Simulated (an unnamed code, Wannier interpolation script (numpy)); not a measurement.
# Strain and the Hall conductivities of Rh

Aim: follow the Hall conductivities of Rh as the cell is strained.

Calculated with the unnamed code; PBE, plane waves, spinors with spin–orbit coupling; Wannier interpolation.

The database entry behind the starting cell differs from later determinations by our own check (an axis about 0.2 % short against later determinations), so it need not match the best structure at ambient conditions.

## (1) The structure

The structure is cubic, space group Fm-3m (No. 225). The conventional cell has a = 3.796 Å, b = 3.796 Å, c = 3.796 Å, α = 90.00°, β = 90.00°, γ = 90.00°. Nearest to Rh lie 12 Rh at 2.68 Å.

The cell is taken from the Crystallography Open Database. 

## (2) SCF on spinors, the unnamed code

Without spin–orbit coupling the spin Hall conductivity of a non-magnetic crystal vanishes, so the run uses two-component states. It also sets the energy scale for the windows of the Wannier step. A path through the zone is solved too, as a test for the model.

input.yaml reads:

```yaml
crystal:
  lattice:
    - [0.0, 1.89785, 1.89785]
    - [1.89785, 0.0, 1.89785]
    - [1.89785, 1.89785, 0.0]
  atoms:
    - { symbol: Rh, position: [0.0, 0.0, 0.0] }
kpoints:
  mp_grid: { grid: [9, 9, 9] }
  band_path:
    path:
      - [0.0, 0.0, 0.0]
      - [0.5, 0.0, 0.5]
      - [0.625, 0.25, 0.625]
      - [0.375, 0.375, 0.75]
      - [0.0, 0.0, 0.0]
      - [0.5, 0.5, 0.5]
    npoints: 15
scf:
  occupations: { method: fermi_dirac, width: 0.05 }
  n_extra_bands: 11
  max_iter: 120
hamiltonian:
  xc: pbe
magnetization:
  noncollinear: true
  spin_orbit: true
output:
  write_bands: true
  eigenvalues: true
checkpoint:
  write: ck
```

Started as:

```sh
> dft run input.yaml --threads 2 --pin off --max-ram 5120MiB --backend cpu --events-out ev --progress --plain --runs-dir out
```

Numbers of over 12 decimals in the logs are rounded to 6 here.

What it wrote:

```text
scf.n_extra_bands = 11 over 17 filled bands (N_el = 17.0): the run solves 28 bands
Engine: dft, aarch64-unknown-linux-gnu
Pseudopotentials: kind: paw_fr
Pseudopotential: Rh, paw_fr, valence charge 17, recommended cutoff 420 eV (normal), Rh.paw#standard-fr
Functional definition: PBE
  parameter kappa = 0.804
  parameter beta = 0.066725
  exchange = pbe_x(kappa = kappa, mu = beta*pi^2/3)
[...]
k-point 0: bands = [... 13 lower, 19.3516, 19.6066, 19.6066, 21.5679, 21.5679, 21.5679, 21.5679, 38.3605, ... 7 higher]
  k-point 1: bands = [... 13 lower, 19.5056, 19.7455, 19.7455, 21.4535, 21.4535, 21.5086, 21.5086, 39.0252, ... 7 higher]
  k-point 2: bands = [... 13 lower, 19.6612, 19.9873, 19.9873, 21.5052, 21.5052, 21.6806, 21.6806, 38.4451, ... 7 higher]
  k-point 34: bands = [... 13 lower, 19.0822, 21.4462, 21.4462, 23.3564, 23.3564, 30.2837, 30.2837, 33.2610, ... 7 higher]
[key lines of the parts left out:]
SCF converged after 7 iterations
Magnetization: |M| = 0.0000 μB,  M = (+0.0000, +0.0000, +0.0000) μB
Free energy (F): -6404.692509 eV
Fermi energy:    22.504907 eV
```

Run time: 3.5 s. Hardware: 2 threads of Arm Neoverse V1, shared host; peak memory 0.33 GiB; 6.2 s of CPU time.

This step gave:

```yaml
fermi_energy: 22.50 eV
```

The run, held to time reversal, converged; its Fermi energy lies at 22.50 eV on this program's zero.

## (3) The Wannier set

Hall sums need up to millions of k-points, far too many to solve directly. Wannier functions carry the Hamiltonian from a coarse mesh to any point. States in the frozen window are kept exactly on the mesh, and the wide outer window gives the s and p orbitals states to project on.

Trial orbitals: Rh 5s, Rh 5p and Rh 4d (18 spinor functions). The windows are counted from the Fermi energy of the run before: outer to 43.5 eV above it, frozen to 3.0 eV.

input.yaml, the sections that differ from step 2:

```yaml
kpoints:
  mp_grid: { grid: [9, 9, 9] }
checkpoint:
  read: ck
output:
  wannier:
    kmesh: [6, 6, 6]
    projections:
      - { species: Rh, l: s, shell: 5 }
      - { species: Rh, l: p, shell: 5 }
      - { species: Rh, l: d, shell: 4 }
    seedname: w
    disentanglement: { window: [14.4, 66.02], frozen_window: [14.4, 25.5] }
# crystal, scf, hamiltonian, magnetization: as in step 2
```

What it wrote:

```text
Rh: the file doesn't list 5p, so it is added from the neutral free atom; the dataset's partial waves leave at most 1.1e-4 of an orbital's norm unspanned inside its sphere
[...]
Crystal: 1 atoms, lattice volume = 13.671 Å³
Basis set: ecut = 420 eV, 283 PW (Γ)
Bands: 28, of which v1, the nominal top of the filled ones, is band 17 counted from 1 (16 counted from 0)
[...]
k-point 0: bands = [... 13 lower, 19.3516, 19.6066, 19.6066, 21.5680, 21.5680, 21.5680, 21.5680, 38.3605, ... 7 higher]
  k-point 1: bands = [... 13 lower, 19.5056, 19.7455, 19.7455, 21.4535, 21.4535, 21.5086, 21.5086, 39.0252, ... 7 higher]
  k-point 2: bands = [... 13 lower, 19.6612, 19.9873, 19.9873, 21.5052, 21.5052, 21.6806, 21.6806, 38.4451, ... 7 higher]
  k-point 34: bands = [... 13 lower, 19.0822, 21.4462, 21.4462, 23.3564, 23.3564, 30.2837, 30.2837, 33.2610, ... 7 higher]
[key lines of the parts left out:]
SCF converged after 2 iterations
Magnetization: |M| = 0.0000 μB,  M = (+0.0000, +0.0000, +0.0000) μB
Free energy (F): -6404.692509 eV
Fermi energy:    22.504921 eV
```

Run time: 9 s. Hardware: 2 threads; peak memory 0.55 GiB.

The run wrote the overlaps, projections and energies for the next step.

## (4) Sums over the zone

Now the model is summed over the zone. Several meshes show the convergence; the finer ones use the symmetry of the state to skip equivalent points.

A script picks the subspace from the projections, lowers the spread by a short descent, and takes spin and orbital operators from the orthonormalised projections. Pairs of states closer than 0.02 eV are damped in the spin and orbital sums (the key broadening serves the optics alone). Meshes are rounded to multiples of the Wannier mesh, and the results are averaged over the point group, which imposes its zeros and equalities. The tops of the windows are set anew from the energies on the Wannier mesh. The key l_leaves_out drops the listed p shells from the orbital operator. 

berry.in reads:

```
seed = w
model = projections
fermi_energy = 22.50491
temperature = 300
threads = 2
electrons = 9
meshes = 36 36 36  78 78 78  114 114 114
reduce_mesh = true
outer_window = 14.4 64.74
frozen_window = 14.4 25.50
subspace_iterations = 15
spread_steps = 150
start = atomic
l_leaves_out = 2  # p shells of the metals
broadening = 0.2
bands_file = bands.tsv
path = 0 0 0  0.5 0 0.5  0.625 0.25 0.625  0.375 0.375 0.75  0 0 0  0.5 0.5 0.5
check_window = 1.5
```

Started as:

```sh
> python berry.py berry.in
```

What it wrote:

```text
Wannier interpolation of Berry-phase quantities

 bands 46, functions 18, k-points 216 (6 6 6), neighbours 8
 states in the outer window: 32 to 36; frozen: 10 to 12
 subspace: Omega_I = 14.0561 A^2 after 15 iterations; least singular value of the projections 2.89e-02; spread descent 15 steps; share on the trial orbitals 0.9913
 total spread 22.7914 A^2
   n      centre (A)                     spread (A^2)
   1    0.0000    0.0000    0.0000     1.6704
   2    0.0000    0.0000    0.0000     1.6704
   3    0.0000    0.0000    0.0000     2.0680
   4    0.0000    0.0000    0.0000     2.0680
   5    0.0000    0.0000    0.0000     2.0681
   6    0.0000    0.0000    0.0000     2.0681
[...]
sums are averaged over 96 operations of the point group (48 with time reversal)
 Fermi level of the model for 9 electrons at 300 K: 22.5634 eV (+58 meV from the typed one)

 bands on the path within 1.5 eV of the Fermi level: miss against the run's own, r.m.s. 24.1 meV, largest 266 meV (674 levels)
 model ready after 8 s

 anomalous Hall conductivity at the Fermi level (S/cm)
   mesh            T = 0: yz          zx          xy    |  T: yz          zx          xy       seconds   points summed
   36   36   36          0.0         0.0         0.0  |         0.0         0.0         0.0      14.9     46656
   78   78   78          0.0         0.0         0.0  |         0.0         0.0         0.0       6.0     18144
  114  114  114          0.0         0.0         0.0  |         0.0         0.0         0.0      15.4     47520
 mesh 36 36 36: spin Hall z:xy x:yz y:zx     980.4     980.4     980.4; orbital    4018.4    4018.4    4018.4; Nernst   0.000   0.000   0.000
 mesh 78 78 78: spin Hall z:xy x:yz y:zx     992.5     992.5     992.5; orbital    4019.2    4019.2    4019.2; Nernst   0.000   0.000   0.000
 mesh 114 114 114: spin Hall z:xy x:yz y:zx    1008.5    1008.5    1008.5; orbital    4020.4    4020.4    4020.4; Nernst   0.000   0.000   0.000
 largest part removed by the averaging on the shifted mesh 36 36 36 (noise of model and mesh): ahc 0, shc 22, ohc 57

 at the Fermi level, T = 300 K: states below 9.000, density of states 1.273 /eV a cell
[...]
plasma energies xx yy zz (eV):    9.846    9.846    9.846
[...]
spin Hall conductivity ((hbar/e) S/cm); rows current, columns field
   x         0.0        0.0        0.0
             0.0        0.0     1008.5
             0.0    -1008.5        0.0
   y         0.0        0.0    -1008.5
             0.0        0.0        0.0
          1008.5        0.0        0.0
   z         0.0     1008.5        0.0
         -1008.5        0.0        0.0
             0.0        0.0        0.0
 orbital (atom-centred) Hall conductivity ((hbar/e) S/cm); rows current, columns field
   x         0.0        0.0        0.0
             0.0        0.0     4020.4
             0.0    -4020.4        0.0
   y         0.0        0.0    -4020.4
             0.0        0.0        0.0
          4020.4        0.0        0.0
   z         0.0     4020.4        0.0
         -4020.4        0.0        0.0
             0.0        0.0        0.0
[...]
done after 44 s
```

Run time: 44 s. Hardware: 2 threads; peak memory 0.33 GiB; 83 s of CPU time.

Counting electrons on the dense mesh moves the Fermi energy by +58 meV from the typed one; the mesh and smearing of the self-consistent run and the miss of the model all enter. All sums of the script use the moved value.

The model follows the run's bands within 1.5 eV of the Fermi energy to 24 meV r.m.s. and 266 meV at worst, inside the 50 and 400 meV that were set as limits.

On the meshes from coarse to fine the spin Hall component z:xy at 300 K reads 980, 992 and 1008 (hbar/e) S/cm. The last step changes it by about 2 %, in the same direction as the step before and not much less, so it is still drifting.

T = 300 K, mesh [114, 114, 114]. The spin Hall conductivity, z:xy = x:yz = y:zx by shift of the Fermi energy, zero at the neutral filling:

shift of the Fermi energy (eV), spin Hall conductivity, z:xy = x:yz = y:zx ((hbar/e) S/cm) and a bar from the least value:
```
    -1.50       -180 ##
    -1.35       -135 ###
    -1.20       -175 ##
    -1.05       -281 
    -0.95       -120 ###
    -0.80         20 #####
    -0.65        135 #######
    -0.50        259 #########
    -0.35        370 ###########
    -0.20        567 ###############
    -0.05        872 ####################
     0.00       1008 ######################
     0.05       1152 #########################
     0.20       1464 ##############################
     0.35       1401 #############################
     0.50       1372 ############################
     0.65       1087 ########################
     0.80        810 ###################
     0.95        555 ##############
     1.05        403 ############
     1.20        300 ##########
     1.35        255 #########
     1.50        221 #########
```

## (5) The state with spin–orbit coupling, the unnamed code

The cell is changed (axial strain +0.080, counted from the unstrained cell), and the chain is run anew.

The cell differs from the one that the last finished run ended in (a 2.684 → 2.745 Å, b 2.684 → 2.745 Å, c 2.684 → 2.583 Å, α 60.0 → 61.9°, β 60.0 → 61.9°, γ 60.0 → 56.1°).

input.yaml, the sections that differ from step 3:

```yaml
crystal:
  lattice:
    - [0.0, 1.82620701, 2.049678]
    - [1.82620701, 0.0, 2.049678]
    - [1.82620701, 1.82620701, 0.0]
  atoms:
    - { symbol: Rh, position: [0.0, 0.0, 0.0] }
kpoints:
  mp_grid: { grid: [9, 9, 9] }
  band_path:
    path:
      - [0.0, 0.0, 0.0]
      - [0.0, 0.5, 0.5]
      - [0.25, 0.75, 0.5]
      - [0.0, 0.5, 0.0]
      - [0.0, 0.0, 0.0]
      - [0.5, 0.5, 0.0]
    npoints: 15
output:
  write_bands: true
  eigenvalues: true
checkpoint:
  write: ck
# scf, hamiltonian, magnetization: as in step 3
```

Started as:

```sh
> dft run input.yaml --threads 2 --pin off --max-ram 5120MiB --backend cpu --events-out ev --progress --plain --runs-dir out
```

What it wrote:

```text
[...]
Crystal: 1 atoms, lattice volume = 13.671 Å³
Basis set: ecut = 420 eV, 275 PW (Γ)
Bands: 28, of which v1, the nominal top of the filled ones, is band 17 counted from 1 (16 counted from 0)
Symmetry: 16 space group operations + 16 with time reversal
[...]
k-points: 75 of 729
Projection manifold: j_resolved (fully-relativistic pseudo-atomic orbitals)
[...]
k-point 0: bands = [... 13 lower, 19.8606, 20.0751, 20.0751, 20.7487, 20.7487, 22.3282, 22.3282, 38.5844, ... 7 higher]
  k-point 1: bands = [... 13 lower, 19.7503, 20.1781, 20.1781, 20.7814, 20.7814, 22.1550, 22.1550, 39.2208, ... 7 higher]
  k-point 2: bands = [... 13 lower, 19.3930, 20.4728, 20.4728, 21.2711, 21.2711, 21.9600, 21.9600, 38.5672, ... 7 higher]
  k-point 74: bands = [... 13 lower, 21.8404, 22.9250, 22.9250, 23.4323, 23.4323, 26.2401, 26.2401, 32.7539, ... 7 higher]
[key lines of the parts left out:]
SCF converged after 7 iterations
Magnetization: |M| = 0.0000 μB,  M = (+0.0000, +0.0000, +0.0000) μB
Free energy (F): -6404.586491 eV
Fermi energy:    22.529435 eV
```

Elapsed: 4.9 s, on 2 threads; peak memory 0.34 GiB; 9.4 s of CPU time.

Read from the output:

```
Fermi energy : 22.53 eV
```

The run, held to time reversal, converged; its Fermi energy lies at 22.53 eV on this program's zero.

## (6) Wannier functions

The Wannier step is made anew for this run.

Trial orbitals: Rh 5s, Rh 5p and Rh 4d (18 spinor functions). The windows are counted from the Fermi energy of the run before: outer to 43.5 eV above it, frozen to 3.0 eV.

input.yaml, the sections that differ from step 5:

```yaml
kpoints:
  mp_grid: { grid: [9, 9, 9] }
checkpoint:
  read: ck
output:
  wannier:
    kmesh: [6, 6, 6]
    projections:
      - { species: Rh, l: s, shell: 5 }
      - { species: Rh, l: p, shell: 5 }
      - { species: Rh, l: d, shell: 4 }
    seedname: w
    disentanglement:
      window: [14.41, 66.04]
      frozen_window: [14.41, 25.53]
      conv_tol: 1.0e-07
      mix: 0.5
    minimise: true
    conv_tol: 1.0e-05
    max_iter: 1500
    write_tb: true
# crystal, scf, hamiltonian, magnetization: as in step 5
```

What it wrote:

```text
[...]
Crystal: 1 atoms, lattice volume = 13.671 Å³
Basis set: ecut = 420 eV, 275 PW (Γ)
Bands: 28, of which v1, the nominal top of the filled ones, is band 17 counted from 1 (16 counted from 0)
Symmetry: 16 space group operations + 16 with time reversal
[...]
k-points: 75 of 729
Projection manifold: j_resolved (fully-relativistic pseudo-atomic orbitals)
[...]
WARN: <dir> 1090 periodic images of 1020 elements of H(R) lie 4.88e-4 to 1.95e-3 Å beyond their element's nearest image, near the 9.77e-4 Å window within which an element is shared among its images; whether they share it moves the interpolated H(k) by 2.0e-2 eV (Frobenius norm, root mean square over the Brillouin zone); at the model's own mesh points H(k) does not change
[key lines of the parts left out:]
SCF converged after 2 iterations
Magnetization: |M| = 0.0000 μB,  M = (+0.0000, +0.0000, +0.0000) μB
Free energy (F): -6404.586491 eV
Fermi energy:    22.529448 eV
```

It took 22 s on 2 threads; peak memory 0.58 GiB; 40 s of CPU time.

Read from the output:

| Quantity | Value |
| --- | --- |
| gauge-invariant spread | 13.74 Å² |
| total spread | 17.40 Å² |
| line searches of the spread | 47 |
| subspace iterations | 136 |
| mean miss of frozen states between mesh points | 0.005139 eV |

## (7) Berry-phase sums

The script again builds its own model from the overlaps and sums it.

berry.in reads:

```
seed = w
model = projections
fermi_energy = 22.52943
temperature = 300
threads = 2
electrons = 9
meshes = 30 30 30  66 66 66  96 96 96
reduce_mesh = true
outer_window = 14.41 62.79
frozen_window = 14.41 25.53
subspace_iterations = 15
spread_steps = 150
start = atomic
l_leaves_out = 2  # p shells of the metals
broadening = 0.05
bands_file = bands.tsv
path = 0 0 0  0 0.5 0.5  0.25 0.75 0.5  0 0.5 0  0 0 0  0.5 0.5 0
check_window = 1.5
```

Started as:

```sh
> python berry.py berry.in
```

What it wrote:

```text
Wannier interpolation of Berry-phase quantities

 bands 44, functions 18, k-points 216 (6 6 6), neighbours 10
 states in the outer window: 30 to 34; frozen: 10 to 12
 subspace: Omega_I = 14.4621 A^2 after 15 iterations; least singular value of the projections 2.96e-02; spread descent 16 steps; share on the trial orbitals 0.9918
 total spread 23.5592 A^2
   n      centre (A)                     spread (A^2)
   1    0.0000    0.0000    0.0000     1.7461
   2    0.0000    0.0000    0.0000     1.7461
   3    0.0000    0.0000    0.0000     2.1325
   4    0.0000    0.0000    0.0000     2.1325
   5    0.0000    0.0000    0.0000     2.1978
   6    0.0000    0.0000    0.0000     2.1978
[...]
sums are averaged over 32 operations of the point group (16 with time reversal)
 Fermi level of the model for 9 electrons at 300 K: 22.5711 eV (+42 meV from the typed one)

 bands on the path within 1.5 eV of the Fermi level: miss against the run's own, r.m.s. 16.1 meV, largest 112 meV (588 levels)
 model ready after 9 s

 anomalous Hall conductivity at the Fermi level (S/cm)
   mesh            T = 0: yz          zx          xy    |  T: yz          zx          xy       seconds   points summed
   30   30   30          0.0         0.0         0.0  |         0.0         0.0         0.0       8.2     27000
   66   66   66          0.0         0.0         0.0  |         0.0         0.0         0.0       8.5     27216
   96   96   96          0.0         0.0         0.0  |         0.0         0.0         0.0      23.1     75384
 mesh 30 30 30: spin Hall z:xy x:yz y:zx     779.6    1037.4     964.4; orbital    2305.7    3377.7    4808.0; Nernst   0.000   0.000   0.000
 mesh 66 66 66: spin Hall z:xy x:yz y:zx     834.1    1078.6     999.5; orbital    2338.6    3359.0    4794.6; Nernst   0.000   0.000   0.000
 mesh 96 96 96: spin Hall z:xy x:yz y:zx     812.5    1073.4     995.2; orbital    2304.1    3365.0    4824.2; Nernst   0.000   0.000   0.000
 largest part removed by the averaging on the shifted mesh 30 30 30 (noise of model and mesh): ahc 0, shc 126, ohc 126

 at the Fermi level, T = 300 K: states below 9.000, density of states 1.390 /eV a cell
[...]
plasma energies xx yy zz (eV):    9.468    9.468    9.833
[...]
spin Hall conductivity ((hbar/e) S/cm); rows current, columns field
   x         0.0        0.0        0.0
             0.0        0.0     1073.4
             0.0     -995.2        0.0
   y         0.0        0.0    -1073.4
             0.0        0.0        0.0
           995.2        0.0        0.0
   z         0.0      812.5        0.0
          -812.5        0.0        0.0
             0.0        0.0        0.0
 orbital (atom-centred) Hall conductivity ((hbar/e) S/cm); rows current, columns field
   x         0.0        0.0        0.0
             0.0        0.0     3365.0
             0.0    -4824.2        0.0
   y         0.0        0.0    -3365.0
             0.0        0.0        0.0
          4824.2        0.0        0.0
   z         0.0     2304.1        0.0
         -2304.1        0.0        0.0
             0.0        0.0        0.0
[...]
done after 49 s
```

Wall time 50 s (2 threads); peak memory 0.36 GiB.

Counting electrons on the dense mesh moves the Fermi energy by +42 meV from the typed one; the mesh and smearing of the self-consistent run and the miss of the model all enter. All sums of the script use the moved value.

The model follows the run's bands within 1.5 eV of the Fermi energy to 16 meV r.m.s. and 112 meV at worst, inside the 50 and 400 meV that were set as limits.

On the meshes from coarse to fine the spin Hall component z:xy at 300 K reads 780, 834 and 812 (hbar/e) S/cm. The last step changes it by about 3 %, so at the Fermi energy the sum has settled for this model.

(Continued in part 2 of 2.)

[Logs and program files are shortened in this print: banners, set-up blocks, solver, clock and traceback lines can be left out without a mark of their own.]

[Logs are printed without paths, hosts, clocks, repeated set-up lines and the standing remarks that a program may print on its own settings, such as how far it seeks lower states.]

[Hosts, paths, dates, database ids (printed as entryN), source tags and the programs' standing remarks are cut or masked in the printed files.]

[Where a cell is said to come from a database of computed structures, the database is the Materials Project.]

[Lattice constants of own cells that a recipe calls measured were typed without a cited source.]
